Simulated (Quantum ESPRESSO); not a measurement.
# Collinear magnetic orders of DyBi with Quantum ESPRESSO

Wanted: the moments of DyBi and the energy of each order that was tried.

Method: PBE with U = 6 eV on Dy f (atomic projectors); plane waves with SSSP 1.3 efficiency PBE potentials, no spin-orbit coupling, in Quantum ESPRESSO 7.5.

### Step 1. The starting structure

The structure is cubic, space group Fm-3m (No. 225). The conventional cell has a = 6.309 Å, b = 6.309 Å, c = 6.309 Å, α = 90.00°, β = 90.00°, γ = 90.00°. Dy has 6 Bi at 3.15 Å nearest. Nearest to Bi lie 6 Dy at 3.15 Å. Farther neighbours are not listed.

The cell comes from Materials Project 2023-11-01, a database of computed structures, and need not be the stable phase.

### Step 2. Start 1: ferro +

The signs are those of the starting moments on the seeded atoms, the atoms that are given a moment.

Contents of pw.in:

```
&CONTROL
  calculation = 'scf'
  prefix = 'pwscf'
  outdir = './tmp'
  pseudo_dir = './pseudo'
  disk_io = 'nowf'
/
&SYSTEM
  ibrav = 0
  celldm(1) = 8
  nat = 2
  ntyp = 2
  ecutwfc = 50
  ecutrho = 400
  nbnd = 27
  occupations = 'smearing'
  smearing = 'fd'
  degauss = 0.00073499
  nspin = 2
  starting_magnetization(1) = 0.25
  starting_magnetization(2) = 0
/
&ELECTRONS
  conv_thr = 4d-09
  electron_maxstep = 150
  mixing_beta = 0.3
/
ATOMIC_SPECIES
Dy    162.5000 Dy.paw.z_20.atompaw.wentzcovitch.v1.2.upf
Bi    208.9804 Bi_pbe_v1.uspp.F.UPF
CELL_PARAMETERS alat
   0.0000000000000    0.7451917527818    0.7451917527818
   0.7451917527818    0.0000000000000    0.7451917527818
   0.7451917527818    0.7451917527818    0.0000000000000
ATOMIC_POSITIONS crystal
Dy      0.5000000000    0.5000000000    0.5000000000
Bi      0.0000000000    0.0000000000    0.0000000000
K_POINTS automatic
6 6 6 0 0 0
HUBBARD {atomic}
U Dy-4f 6.0000
```

On the command line:

```bash
$ OMP_NUM_THREADS=1 mpirun -n 2 pw.x -nk 2 -in pw.in > pw.out
```

What it wrote:

```text
Program PWSCF v.7.5 starts

     file Dy.paw.z_20.atompaw.wentzcovitch.v1.2.upf: wavefunction(s)  6S 0P 5D 0D 4F 0F renormalized
     Message from routine setup:
     using ibrav=0 with symmetry is DISCOURAGED, use correct ibrav instead

     K-points division:     npool     =       2
     Subspace diagonalization in iterative solution of the eigenvalue problem:

     G-vector sticks info
     --------------------
     sticks:   dense  smooth     PW     G-vecs:    dense   smooth      PW
     Sum        1945     967    295                57121    20179    3287

     Using Slab Decomposition

     bravais-lattice index     =            0
     lattice parameter (alat)  =       8.0000  a.u.
     unit-cell volume          =     423.7445 (a.u.)^3
     number of atoms/cell      =            2
     number of atomic types    =            2
     number of electrons       =        35.00
     number of Kohn-Sham states=           27
     kinetic-energy cutoff     =      50.0000  Ry
     charge density cutoff     =     400.0000  Ry
     scf convergence threshold =      4.0E-09
     mixing beta               =       0.3000
     number of iterations used =            8  plain     mixing
     Exchange-correlation= SLA  PW   PBE  PBE
                           (   1   4   3   4   0   0   0)
     Hubbard projectors: atomic
     Hubbard parameters of DFT+U (Dudarev formulation) in eV:
     U(Dy-4f) =  6.0000

     Internal variables: lda_plus_u =T, lda_plus_u_kind = 0

     Internal variables: orbital_resolved =F, hub_pot_fix =F, apply_U = F

     celldm(1)=   8.000000  celldm(2)=   0.000000  celldm(3)=   0.000000
     celldm(4)=   0.000000  celldm(5)=   0.000000  celldm(6)=   0.000000

     crystal axes: (cart. coord. in units of alat)
               a(1) = (   0.000000   0.745192   0.745192 )
               a(2) = (   0.745192   0.000000   0.745192 )
               a(3) = (   0.745192   0.745192   0.000000 )

     reciprocal axes: (cart. coord. in units 2 pi/alat)
               b(1) = ( -0.670968  0.670968  0.670968 )
               b(2) = (  0.670968 -0.670968  0.670968 )
               b(3) = (  0.670968  0.670968 -0.670968 )

     PseudoPot. # 1 for Dy read from file:
     Dy.paw.z_20.atompaw.wentzcovitch.v1.2.upf
     Pseudo is Projector augmented-wave + core cor, Zval = 20.0
     Generated using ATOMPAW code
     Shape of augmentation charge: BESSEL
     Using radial grid of 1112 points,  8 beta functions with:
                l(1) =   0
                l(2) =   0
                l(3) =   1
                l(4) =   1
                l(5) =   2
                l(6) =   2
                l(7) =   3
                l(8) =   3
     Q(r) pseudized with 0 coefficients

     PseudoPot. # 2 for Bi read from file:
     Bi_pbe_v1.uspp.F.UPF
     Pseudo is Ultrasoft + core correction, Zval = 15.0
     Generated by new atomic code, or converted to UPF format
     Using radial grid of  899 points,  6 beta functions with:
                l(1) =   0
                l(2) =   0
                l(3) =   1
                l(4) =   1
                l(5) =   2
                l(6) =   2
     Q(r) pseudized with  6 coefficients,  rinner =    1.000   1.000   1.000
                                                       1.000   1.000

     atomic species   valence    mass     pseudopotential
     Dy               20.00   162.50000     Dy( 1.00)
     Bi               15.00   208.98040     Bi( 1.00)

     Starting magnetic structure
     atomic species   magnetization
     Dy              0.250
     Bi              0.000

     48 Sym. Ops., with inversion, found

   Cartesian axes

     site n.     atom                  positions (alat units)
         1        Dy     tau(   1) = (   0.7451918   0.7451918   0.7451918  )
         2        Bi     tau(   2) = (   0.0000000   0.0000000   0.0000000  )

     number of k points=    16  Fermi-Dirac smearing, width (Ry)=  0.0007
                       cart. coord. in units 2pi/alat
        k(    1) = (   0.0000000   0.0000000   0.0000000), wk =   0.0046296
        k(    2) = (   0.1118280   0.1118280  -0.1118280), wk =   0.0370370
        k(    3) = (   0.2236561   0.2236561  -0.2236561), wk =   0.0370370
        k(    4) = (  -0.3354841  -0.3354841   0.3354841), wk =   0.0185185
        k(    5) = (   0.2236561   0.0000000  -0.0000000), wk =   0.0277778
        [... 11 further k-points ...]

     Dense  grid:    57121 G-vectors     FFT dimensions: (  54,  54,  54)

     Smooth grid:    20179 G-vectors     FFT dimensions: (  40,  40,  40)

     Generating pointlists ...
     new r_m :   0.3074 (alat units)  2.4591 (a.u.) for type    1
     new r_m :   0.3074 (alat units)  2.4591 (a.u.) for type    2

     Initial potential from superposition of free atoms

     starting charge      33.9961, renormalised to      35.0000

     negative rho (up, down):  2.149E-02 2.158E-02

     STARTING HUBBARD OCCUPATIONS:

     =================== HUBBARD OCCUPATIONS ===================
     ------------------------ ATOM    1 ------------------------
     Tr[ns(  1)] (up, down, total) =   7.00000  2.00000  9.00000
     Atomic magnetic moment for atom   1 =   5.00000
     [... lines left out ...]
     Number of occupied Hubbard levels =    9.0000

     Atomic wfc used for Hubbard projectors are NOT orthogonalized

     Starting wfcs are   41 randomized atomic wfcs
     Checking if some PAW data can be deallocated...

     Self-consistent Calculation

     iteration #  1     ecut=    50.00 Ry     beta= 0.30
     Davidson diagonalization with overlap
     ethr =  1.00E-02,  avg # of iterations =  5.2

     =================== HUBBARD OCCUPATIONS ===================
     ------------------------ ATOM    1 ------------------------
     Tr[ns(  1)] (up, down, total) =   6.99128  0.05384  7.04512
     Atomic magnetic moment for atom   1 =   6.93744
     [... lines left out ...]
     Number of occupied Hubbard levels =    7.0451

     negative rho (up, down):  2.186E-02 2.202E-02

     total energy              =    -960.36805769 Ry
     estimated scf accuracy    <       4.80728195 Ry

     total magnetization       =     7.56 Bohr mag/cell
     absolute magnetization    =     7.63 Bohr mag/cell

     iteration #  2     ecut=    50.00 Ry     beta= 0.30
     Davidson diagonalization with overlap
     ethr =  1.00E-02,  avg # of iterations =  2.1

     negative rho (up, down):  2.154E-02 2.165E-02

     total energy              =    -960.53296713 Ry
     estimated scf accuracy    <      21.54972756 Ry

     total magnetization       =     0.50 Bohr mag/cell
     absolute magnetization    =     0.50 Bohr mag/cell

     iteration #  3     ecut=    50.00 Ry     beta= 0.30
     Davidson diagonalization with overlap
     ethr =  1.00E-02,  avg # of iterations =  2.0

     negative rho (up, down):  2.205E-02 2.218E-02

     total energy              =    -962.02604924 Ry
     estimated scf accuracy    <       1.33446092 Ry

     total magnetization       =     6.67 Bohr mag/cell
     absolute magnetization    =     6.76 Bohr mag/cell

     [... further iterations left out ...]

     iteration # 58     ecut=    50.00 Ry     beta= 0.30
     Davidson diagonalization with overlap
     ethr =  8.41E-09,  avg # of iterations =  1.2

     negative rho (up, down):  2.287E-02 2.284E-02

     total energy              =    -962.32610566 Ry
     estimated scf accuracy    <       0.00007028 Ry

     total magnetization       =     4.90 Bohr mag/cell
     absolute magnetization    =     4.90 Bohr mag/cell

     iteration # 59     ecut=    50.00 Ry     beta= 0.30
     Davidson diagonalization with overlap
     ethr =  8.41E-09,  avg # of iterations =  1.0

     negative rho (up, down):  2.286E-02 2.284E-02

     total energy              =    -962.32610652 Ry
     estimated scf accuracy    <       0.00000296 Ry

     total magnetization       =     4.90 Bohr mag/cell
     absolute magnetization    =     4.90 Bohr mag/cell

     iteration # 60     ecut=    50.00 Ry     beta= 0.30
     Davidson diagonalization with overlap
     ethr =  8.41E-09,  avg # of iterations =  1.0

     negative rho (up, down):  2.286E-02 2.284E-02

     total energy              =    -962.32610596 Ry
     estimated scf accuracy    <       0.00002640 Ry

     total magnetization       =     4.90 Bohr mag/cell
     absolute magnetization    =     4.90 Bohr mag/cell

     iteration # 61     ecut=    50.00 Ry     beta= 0.30
     Davidson diagonalization with overlap
     ethr =  8.41E-09,  avg # of iterations =  1.0

     negative rho (up, down):  2.286E-02 2.284E-02

     Magnetic moment per site  (integrated on atomic sphere of radius R)
     atom   1 (R=0.307)  charge= 17.8773  magn=  4.8500
     atom   2 (R=0.307)  charge= 13.2632  magn=  0.0028

     End of self-consistent calculation

     =================== HUBBARD OCCUPATIONS ===================
     ------------------------ ATOM    1 ------------------------
     Tr[ns(  1)] (up, down, total) =   7.01272  2.25051  9.26323
     Atomic magnetic moment for atom   1 =   4.76221
     [... lines left out ...]
     Number of occupied Hubbard levels =    9.2632

     [... lines left out ...]
     the Fermi energy is    11.8845 ev

!    total energy              =    -962.32610635 Ry
     estimated scf accuracy    <          1.5E-09 Ry
     smearing contrib. (-TS)   =      -0.00165551 Ry
     internal energy E=F+TS    =    -962.32445084 Ry

     The total energy is F=E-TS. E is the sum of the following terms:
     one-electron contribution =    -225.95139048 Ry
     hartree contribution      =     130.78748777 Ry
     xc contribution           =     -92.73038646 Ry
     ewald contribution        =    -295.17390273 Ry
     Hubbard energy            =       0.30709484 Ry
     one-center paw contrib.   =    -479.56335377 Ry

     total magnetization       =     4.90 Bohr mag/cell
     absolute magnetization    =     4.90 Bohr mag/cell

     convergence has been achieved in  61 iterations

=------------------------------------------------------------------------------=
   JOB DONE.
=------------------------------------------------------------------------------=
```

Elapsed: 2.7 min, on 2 MPI ranks of Intel Xeon 6975P-C (Granite Rapids), shared host; peak memory 0.73 GiB; 5.3 min of CPU time.

Spin moment in the atom's sphere by atom:

| atom | spin moment in the atom's sphere (μB) |
| --- | --- |
| Dy1 | 4.85 |
| Bi2 | 0.00 |

Numbers from this step:

- smearing term TS: 0.02252 eV
- magnetization: 4.898 μB
- absolute magnetization: 4.9 μB
- final state: ferromagnetic

(Continued in part 2 of 3.)

[Logs and program files are shortened in this print: banners, set-up blocks, solver, clock and traceback lines can be left out without a mark of their own.]

[Logs are printed without paths, hosts, clocks, repeated set-up lines and the standing remarks that a program may print on its own settings, such as how far it seeks lower states.]

[Hosts, paths, dates, database ids (printed as entryN), source tags and the programs' standing remarks are cut or masked in the printed files.]

[Where a cell is said to come from a database of computed structures, the database is the Materials Project.]
